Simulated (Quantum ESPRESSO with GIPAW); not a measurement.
**Rb2GeF6: NMR parameters from first principles**

Aim: the magnetic shielding of every site in Rb2GeF6.

Method: DFT, PBEsol, plane-wave PAW (pslibrary 1.0.0 recipes), scalar-relativistic, GIPAW; a patched development version of the program, in Quantum ESPRESSO with GIPAW 8.0dev (patched build).

## Step 1: The structure

Symmetry: P-3m1, No. 164, trigonal system. Conventional cell: a = 5.820 Å, b = 5.820 Å, c = 4.790 Å, α = 90.00°, β = 90.00°, γ = 120.00°. Nearest to Rb lie 12 F at 2.94 to 3.07 Å. Ge has 6 F at 1.82 Å nearest. F has 1 Ge at 1.82 Å and 4 Rb at 2.94 to 3.07 Å nearest. Farther neighbours and most contacts between anions are not listed.

The cell is an entry of the Crystallography Open Database; it need not be the form that is stable at ambient conditions.

This structure had its atoms relaxed beforehand (DFT, PBEsol, plane-wave PAW (pslibrary 1.0.0 recipes), Quantum ESPRESSO with GIPAW), starting from the database entry, since shieldings follow bond lengths closely.

## Step 2: Self-consistent run

First the ground state. The response equations take the occupied wavefunctions as exact, so conv_thr is set much tighter than for an energy. No empty states are asked for: the response is solved without them. The mesh has a spacing of 0.44 Å⁻¹ at most. The PAW files were made with ld1.x from the pslibrary 1.0.0 recipes, with GIPAW reconstruction switched on (the recipe of F slightly mended, as the packaged one fails to give a sound file).

scf.in

```
&control
  calculation = 'scf'
  prefix = 'x'
  outdir = './tmp/'
  pseudo_dir = './'
/
&system
  ibrav = 0
  nat = 9
  ntyp = 3
  ecutwfc = 55
  ecutrho = 330
  nbnd = 37
/
&electrons
  conv_thr = 1.0d-10
  mixing_beta = 0.7
  electron_maxstep = 100
/
ATOMIC_SPECIES
  Rb 85.468 Rb.pbesol-spn-kjpaw_psl.1.0.0-gipaw.UPF
  Ge 72.630 Ge.pbesol-dn-kjpaw_psl.1.0.0-gipaw.UPF
  F 18.998 F.pbesol-n-kjpaw_psl.1.0.0-gipaw.UPF
CELL_PARAMETERS angstrom
  5.82000000 0.00000000 0.00000000
  -2.91000000 5.04026785 0.00000000
  0.00000000 0.00000000 4.79000000
ATOMIC_POSITIONS crystal
  Rb 0.66666667 0.33333333 0.29733435
  Rb 0.33333333 0.66666667 0.70266565
  Ge 0.00000000 0.00000000 0.00000000
  F 0.85034042 0.70068083 0.78622801
  F 0.29931917 0.14965958 0.78622801
  F 0.85034042 0.14965958 0.78622801
  F 0.70068083 0.85034042 0.21377199
  F 0.14965958 0.29931917 0.21377199
  F 0.14965958 0.85034042 0.21377199
K_POINTS automatic
  3 3 3 0 0 0
```

The run is started by

```console
$ mpirun -np 4 pw.x -nk 4 -in scf.in > scf.out
```

The log of the run:

```text
using ibrav=0 with symmetry is DISCOURAGED, use correct ibrav instead

     bravais-lattice index     =            0
     lattice parameter (alat)  =      10.9982  a.u.
     unit-cell volume          =     948.2191 (a.u.)^3
     number of atoms/cell      =            9
     number of atomic types    =            3
     number of electrons       =        74.00
     number of Kohn-Sham states=           37
     kinetic-energy cutoff     =      55.0000  Ry
     charge density cutoff     =     330.0000  Ry
     scf convergence threshold =      1.0E-10
     mixing beta               =       0.7000
     number of iterations used =            8  plain     mixing
     Exchange-correlation= SLA-PW-PSX-PSC
                           (   1   4  10   8   0   0   0)
[...]
Rb                9.00    85.46800     Rb( 1.00)
     Ge               14.00    72.63000     Ge( 1.00)
     F                 7.00    18.99800     F ( 1.00)

     12 Sym. Ops., with inversion, found
[...]
number of k points=     7
[...]
Dense  grid:    95861 G-vectors     FFT dimensions: (  64,  64,  54)

     Smooth grid:    52075 G-vectors     FFT dimensions: (  54,  54,  45)

     Check: negative core charge=   -0.000003

     Initial potential from superposition of free atoms

     starting charge      73.9551, renormalised to      74.0000
     Starting wfcs are   49 randomized atomic wfcs

     Self-consistent Calculation

     iteration #  1     ecut=    55.00 Ry     beta= 0.70
     Davidson diagonalization with overlap
     ethr =  1.00E-02,  avg # of iterations =  2.0

     total energy              =   -1137.83555320 Ry
     estimated scf accuracy    <       0.96712864 Ry

     iteration #  2     ecut=    55.00 Ry     beta= 0.70
     Davidson diagonalization with overlap
     ethr =  1.31E-03,  avg # of iterations =  3.0

     total energy              =   -1138.13929142 Ry
     estimated scf accuracy    <       0.93063749 Ry

     iteration #  3     ecut=    55.00 Ry     beta= 0.70
     Davidson diagonalization with overlap
     ethr =  1.26E-03,  avg # of iterations =  2.0

     total energy              =   -1138.30405397 Ry
     estimated scf accuracy    <       0.00687872 Ry

[...]
total energy              =   -1138.30981589 Ry
[...]
iteration #  9     ecut=    55.00 Ry     beta= 0.70
     Davidson diagonalization with overlap
     ethr =  8.26E-11,  avg # of iterations =  4.4

     total energy              =   -1138.30981594 Ry
     estimated scf accuracy    <       0.00000004 Ry

     iteration # 10     ecut=    55.00 Ry     beta= 0.70
     Davidson diagonalization with overlap
     ethr =  5.28E-11,  avg # of iterations =  2.3

     End of self-consistent calculation
     [one-electron energies left out]

!    total energy              =   -1138.30981594 Ry
     total all-electron energy =    -17308.518344 Ry
     estimated scf accuracy    <          1.9E-11 Ry

     The total energy is the sum of the following terms:
     one-electron contribution =    -383.19699113 Ry
     hartree contribution      =     237.78798374 Ry
     xc contribution           =    -134.32322477 Ry
     ewald contribution        =    -323.34415546 Ry
     one-center paw contrib.   =    -535.23342833 Ry

     convergence has been achieved in  10 iterations
[...]
JOB DONE.
```

Run time: 26 s. Hardware: 4 MPI ranks of Arm Neoverse V1, shared host; peak memory 0.82 GiB; 1.7 min of CPU time.

It converged in 10 cycles to an estimated accuracy of 2e-11 Ry, on 7 irreducible k-points.

## Step 3: Shieldings

The job finds the current that a weak uniform field induces (applied as a long wave, q_gipaw) and the field that this current makes at each nucleus. On atoms with p or d valence electrons much of the paramagnetic part arises close to the nucleus, where the PAW partial waves rebuild the true states. pawproj makes the reconstruction use the PAW data sets' own projectors.

nmr.in

```
&inputgipaw
  job = 'nmr'
  prefix = 'x'
  tmp_dir = './tmp/'
  restart_mode = 'from_scratch'
  verbosity = 'low'
  q_gipaw = 0.01
  spline_ps = .true.
  conv_threshold = 1.0d-11
  use_nmr_macroscopic_shape = .false.
  pawproj(1) = .true.
  pawproj(2) = .true.
  pawproj(3) = .true.
/
```

The run is started by

```console
$ mpirun -np 4 gipaw.x -in nmr.in > nmr.out
```

The log of the run:

```text
[banner, memory and clock lines left out]
[a note of our patched build left out]

     Parallelizing q-star over 1 images

     IMPORTANT: XC functional enforced from input :
     Exchange-correlation= PBESOL
                           (   1   4  10   8   0   0   0)
     Any further DFT definition will be discarded
     Please, verify this is what you really want

     Check: negative core charge=   -0.000003
[...]
projs nearly linearly dependent: l=0  n1,n2= 1, 2  s=  0.99580793
[...]
WARNING: some symmetry operations do not permute x, y and z, so the susceptibility and the shape term are
     wrong: all shieldings move alike (in wurtzite BN nosym gave 13 and 6 ppm more at 3 and 6 points an axis).
     Run pw.x with nosym, and raise the mesh until the susceptibility stays

     alpha_pv=     45.0817 eV

     spline_ps is .false., expect some extrapolation errors

     q-space interpolation up to    66.00 Rydberg

     GIPAW job: nmr
     NMR macroscopic correction: no
[...]
Computing the magnetic susceptibility     isolve=0    ethr=  0.1000E-10
     Starting from scratch
     k-point #    1 of     7      pool #  1    cpu time:       1.7
[...]
End of magnetic susceptibility calculation

     f-sum rule (1st term):
           -60.5784          0.0000          0.0000
            -0.0000        -60.5784          0.0000
             0.0000          0.0000        -60.5650

     f-sum rule (2nd term):
            -2.2887         -0.0000          0.0000
            -0.0000         -2.2887         -0.0000
             0.0000         -0.0000         -2.3033

     f-sum rule (should be   -62.8490):
           -62.8670          0.0000          0.0000
            -0.0000        -62.8670         -0.0000
             0.0000          0.0000        -62.8683

[... susceptibilities left out ...]
     Contributions to the NMR chemical shifts: -------------------------------

     Macroscopic shape contribution in ppm:                    0.00
             0.0000          0.0000          0.0000
             0.0000          0.0000          0.0000
             0.0000          0.0000          0.0000

     Core contribution in ppm:

     Atom  1  Rb  pos: (  0.500000  0.288675  0.244713)  core sigma:        3326.77
     Atom  2  Rb  pos: ( -0.000000  0.577350  0.578311)  core sigma:        3326.77
     Atom  3  Ge  pos: (  0.000000  0.000000  0.000000)  core sigma:        2450.56
     Atom  4  F   pos: (  0.500000  0.606807  0.647085)  core sigma:         305.83
     Atom  5  F   pos: (  0.224489  0.129609  0.647085)  core sigma:         305.83
     Atom  6  F   pos: (  0.775511  0.129609  0.647085)  core sigma:         305.83
     Atom  7  F   pos: (  0.275511  0.736416  0.175939)  core sigma:         305.83
     Atom  8  F   pos: ( -0.000000  0.259218  0.175939)  core sigma:         305.83
     Atom  9  F   pos: ( -0.275511  0.736416  0.175939)  core sigma:         305.83

     Bare contribution in ppm:

     Atom  1  Rb  pos: (  0.500000  0.288675  0.244713)  bare sigma:         110.09
[...]
Atom  2  Rb  pos: ( -0.000000  0.577350  0.578311)  bare sigma:         110.09
[...]
Atom  3  Ge  pos: (  0.000000  0.000000  0.000000)  bare sigma:          26.04
[...]
Atom  4  F   pos: (  0.500000  0.606807  0.647085)  bare sigma:          76.76
[...]
Atom  5  F   pos: (  0.224489  0.129609  0.647085)  bare sigma:          76.76
[...]
Atom  6  F   pos: (  0.775511  0.129609  0.647085)  bare sigma:          76.76
[...]
Atom  7  F   pos: (  0.275511  0.736416  0.175939)  bare sigma:          76.76
[...]
Atom  8  F   pos: ( -0.000000  0.259218  0.175939)  bare sigma:          76.76
[...]
Atom  9  F   pos: ( -0.275511  0.736416  0.175939)  bare sigma:          76.76
[...]
Diamagnetic contribution in ppm:

     Atom  1  Rb  pos: (  0.500000  0.288675  0.244713)  dia sigma:         -15.98
[...]
Atom  2  Rb  pos: ( -0.000000  0.577350  0.578311)  dia sigma:         -15.98
[...]
Atom  3  Ge  pos: (  0.000000  0.000000  0.000000)  dia sigma:         283.99
[...]
Atom  4  F   pos: (  0.500000  0.606807  0.647085)  dia sigma:          42.94
[...]
Atom  5  F   pos: (  0.224489  0.129609  0.647085)  dia sigma:          42.94
[...]
Atom  6  F   pos: (  0.775511  0.129609  0.647085)  dia sigma:          42.94
[...]
Atom  7  F   pos: (  0.275511  0.736416  0.175939)  dia sigma:          42.94
[...]
Atom  8  F   pos: ( -0.000000  0.259218  0.175939)  dia sigma:          42.94
[...]
Atom  9  F   pos: ( -0.275511  0.736416  0.175939)  dia sigma:          42.94
[...]
Paramagnetic contribution in ppm:

     Atom  1  Rb  pos: (  0.500000  0.288675  0.244713)  para sigma:        -967.20
[...]
Atom  2  Rb  pos: ( -0.000000  0.577350  0.578311)  para sigma:        -967.20
[...]
Atom  3  Ge  pos: (  0.000000  0.000000  0.000000)  para sigma:          -0.26
[...]
Atom  4  F   pos: (  0.500000  0.606807  0.647085)  para sigma:         126.28
[...]
Atom  5  F   pos: (  0.224489  0.129609  0.647085)  para sigma:         126.28
[...]
Atom  6  F   pos: (  0.775511  0.129609  0.647085)  para sigma:         126.28
[...]
Atom  7  F   pos: (  0.275511  0.736416  0.175939)  para sigma:         126.28
[...]
Atom  8  F   pos: ( -0.000000  0.259218  0.175939)  para sigma:         126.28
[...]
Atom  9  F   pos: ( -0.275511  0.736416  0.175939)  para sigma:         126.28
[...]
Paramagnetic US occ-occ contribution in ppm:

     Atom  1  Rb  pos: (  0.500000  0.288675  0.244713)  para_oo sigma:          -2.80
[...]
Atom  2  Rb  pos: ( -0.000000  0.577350  0.578311)  para_oo sigma:          -2.80
[...]
Atom  3  Ge  pos: (  0.000000  0.000000  0.000000)  para_oo sigma:         -13.44
[...]
Atom  4  F   pos: (  0.500000  0.606807  0.647085)  para_oo sigma:          -0.78
[...]
Atom  5  F   pos: (  0.224489  0.129609  0.647085)  para_oo sigma:          -0.78
[...]
Atom  6  F   pos: (  0.775511  0.129609  0.647085)  para_oo sigma:          -0.78
[...]
Atom  7  F   pos: (  0.275511  0.736416  0.175939)  para_oo sigma:          -0.78
[...]
Atom  8  F   pos: ( -0.000000  0.259218  0.175939)  para_oo sigma:          -0.78
[...]
Atom  9  F   pos: ( -0.275511  0.736416  0.175939)  para_oo sigma:          -0.78
[...]
Paramagnetic US L_R Q_R contribution in ppm:

     Atom  1  Rb  pos: (  0.500000  0.288675  0.244713)  para_lq sigma:         717.64
[...]
Atom  2  Rb  pos: ( -0.000000  0.577350  0.578311)  para_lq sigma:         717.64
[...]
Atom  3  Ge  pos: (  0.000000  0.000000  0.000000)  para_lq sigma:       -1211.78
[...]
Atom  4  F   pos: (  0.500000  0.606807  0.647085)  para_lq sigma:        -327.27
[...]
Atom  5  F   pos: (  0.224489  0.129609  0.647085)  para_lq sigma:        -327.27
[...]
Atom  6  F   pos: (  0.775511  0.129609  0.647085)  para_lq sigma:        -327.27
[...]
Atom  7  F   pos: (  0.275511  0.736416  0.175939)  para_lq sigma:        -327.27
[...]
Atom  8  F   pos: ( -0.000000  0.259218  0.175939)  para_lq sigma:        -327.27
[...]
Atom  9  F   pos: ( -0.275511  0.736416  0.175939)  para_lq sigma:        -327.27
[...]
Total NMR chemical shifts in ppm: ---------------------------------------
     (adopting the Simpson convention for anisotropy and asymmetry)-----------

     Atom  1  Rb  pos: (  0.500000  0.288675  0.244713)  Total sigma:        3168.52
          3180.1489         -0.0000         -0.0000
            -0.0000       3180.1489          0.0000
             0.0000         -0.0000       3145.2521

     Rb      1    anisotropy:    -34.90    eta:    0.0000
[...]
Atom  2  Rb  pos: ( -0.000000  0.577350  0.578311)  Total sigma:        3168.52
[... its tensor is left out ...]
     Atom  3  Ge  pos: (  0.000000  0.000000  0.000000)  Total sigma:        1535.11
          1538.6343          0.0000         -0.0000
            -0.0000       1538.6343          0.0000
            -0.0000          0.0000       1528.0651

     Ge      3    anisotropy:    -10.57    eta:    0.0000
[...]
Atom  4  F   pos: (  0.500000  0.606807  0.647085)  Total sigma:         223.74
           180.6020         -0.0000         -0.0000
            -0.0000        270.4972         79.0813
            -0.0000         79.2343        220.1357

     F       4    anisotropy:    156.96    eta:    0.1754
[...]
Atom  5  F   pos: (  0.224489  0.129609  0.647085)  Total sigma:         223.74
[... its tensor is left out ...]
     Atom  6  F   pos: (  0.775511  0.129609  0.647085)  Total sigma:         223.74
[... its tensor is left out ...]
     Atom  7  F   pos: (  0.275511  0.736416  0.175939)  Total sigma:         223.74
[... its tensor is left out ...]
     Atom  8  F   pos: ( -0.000000  0.259218  0.175939)  Total sigma:         223.74
[... its tensor is left out ...]
     Atom  9  F   pos: ( -0.275511  0.736416  0.175939)  Total sigma:         223.74
[... its tensor is left out ...]
```

Wall time 4.6 min (4 MPI ranks); peak memory 0.5 GiB; 18 min of CPU time.

The f-sum rule is met to 0.019 of 62.8 (0.03 %). Converged shieldings require that this miss be small, but a small miss does not prove them. gipaw.x warns that with these symmetry operations the susceptibility and the shape term are unreliable; the other terms are not touched.

From the symmetric part of each tensor, with principal values σ11 ≤ σ22 ≤ σ33: σ_iso is their mean, the span is σ33 − σ11 and the skew 3(σ_iso − σ22)/span. (gipaw.x prints an anisotropy in another convention.)

| site | atom no. | atoms in cell | σ_iso (ppm) | span (ppm) | skew |
| --- | --- | --- | --- | --- | --- |
| Rb | 1 | 2 | 3169 | 35 | -1.00 |
| Ge | 3 | 1 | 1535 | 11 | -1.00 |
| F | 4 | 6 | 223.7 | 166.1 | 0.78 |

The macroscopic shape term is switched off. For a spherical sample the valence susceptibility of this run would add about 8 ppm to every site, a rough estimate, since the susceptibility converges slowly and lacks part of the PAW terms, above all in hexagonal and trigonal cells. Differences within the crystal don't depend on it, but shieldings of different compounds can't be compared to better than a few ppm without it.

An axis of order three or more runs through Rb and Ge, so two principal values coincide and the skew is ±1. In this run the largest span is that of F (site symmetry m), with principal values 162.3, 180.6 and 328.4 ppm. On F the most shielded direction lies along its short bond to Ge: a field along the bond can't mix the bonding orbital with those across it, so the paramagnetic term is smallest there.

87Rb and 73Ge also have a quadrupolar coupling here. It is not given: on PAW files the efg job of this gipaw.x leaves out the augmentation charge of neighbouring atoms and can miss by tens of per cent.

## Step 4: NMR parameters by site

Covalently bonded atoms count as neighbours within 1.18 times the sum of their radii. Otherwise a cation's neighbours lie within 1.2 times its shortest bond (1.3 for large cations, each anion's radius taken off where they differ), and an anion's are the cations that count it.

| site | atom no. | atoms in cell | surroundings | bonds (Å) | σ_iso (ppm) |
| --- | --- | --- | --- | --- | --- |
| Rb | 1 | 2 | RbF12 | 2.94 to 3.07 | 3169 |
| Ge | 3 | 1 | GeF6 | 1.823 | 1535 |
| F | 4 | 6 | bound to GeRb4 | 1.82 to 3.07 | 223.7 |

Simulated spectrum: 19F MAS at 30 kHz, 23.5 T (941.8 MHz), lines broadened by 2 ppm; the axis counts ppm from the isotropic position of F, as −Δσ; rigid lattice, with dipolar and J couplings left out. Lines over 1.5 % of the strongest (ppm: area): 95.6: 0.03, 63.7: 0.25, 31.9: 1.00, 0.0: 0.65, -31.9: 0.32, -63.7: 0.39, -95.6: 0.11, -127.4: 0.04. Spinning sidebands lie 31.9 ppm apart.

## Step 5: Other settings and structures

Each row names what was changed: another mesh tests the sampling of the zone; another cutoff tests the basis.

Changes of σ_iso (ppm) against the run above (PBEsol, cutoffs 55 and 330 Ry, mesh 3×3×3, 20 min). Times are CPU times of pw.x and gipaw.x together, on 4 MPI ranks of Arm Neoverse V1, shared host; on a shared host they are rough. A run is marked as doubtful where the f-sum miss passes 0.015 electrons, or that much for each three atoms in larger cells (with Tl, Pb, Hg, Bi or Sn a third of that, or a mesh spacing over 0.26 Å⁻¹), or where the susceptibility is unphysically large.

| run | CPU time | f-sum miss | Rb | Ge | F |
| --- | --- | --- | --- | --- | --- |
| mesh 4×4×4 | 36 min | 0.015 | +1.5 | +0.2 | +0.7 |
| cutoffs 35 and 320 Ry (marked) | 9.8 min | 0.25 | -2.4 | -21.9 | +4.6 |

The largest move is -21.9 ppm, on Ge, from cutoffs 35 and 320 Ry.

## Step 6: What came out

```yaml
19f_shielding_without_shape_term: 223.7 ppm
87rb_shielding_without_shape_term: 3169 ppm
73ge_shielding_without_shape_term: 1535 ppm
```

19F has one site (bound to GeRb4), with isotropic shielding 223.7 ppm (shape term left out). A shift needs a reference, δ = σ_ref − σ, fixed on measured compounds; for 19F of this kind at this level too few were at hand, or they scattered too widely about a line, so none is given. Going to mesh 4×4×4 changes no isotropic shielding by more than 1.6 ppm, a first measure of the error left in that respect. A higher cutoff was not carried through on these files. The scalar-relativistic files are used with non-relativistic response operators, which weighs most on the heavy atoms' own shieldings. This build of gipaw.x prints that it is not audited and that its numbers are no references by themselves. It also reports spline_ps as false although the input sets it; why was not traced.

[Banner, clock, file and message-heading lines were taken out of the pw.x and gipaw.x logs.]

[Logs are printed without paths, hosts, clocks, repeated set-up lines and the standing remarks that a program may print on its own settings, such as how far it seeks lower states.]

[Hosts, paths, dates, database ids (printed as entryN), source tags and the programs' standing remarks are cut or masked in the printed files.]

[Where no reference line passes its bar on scatter, no shift is given, so a measured shift of this compound may stand uncompared.]
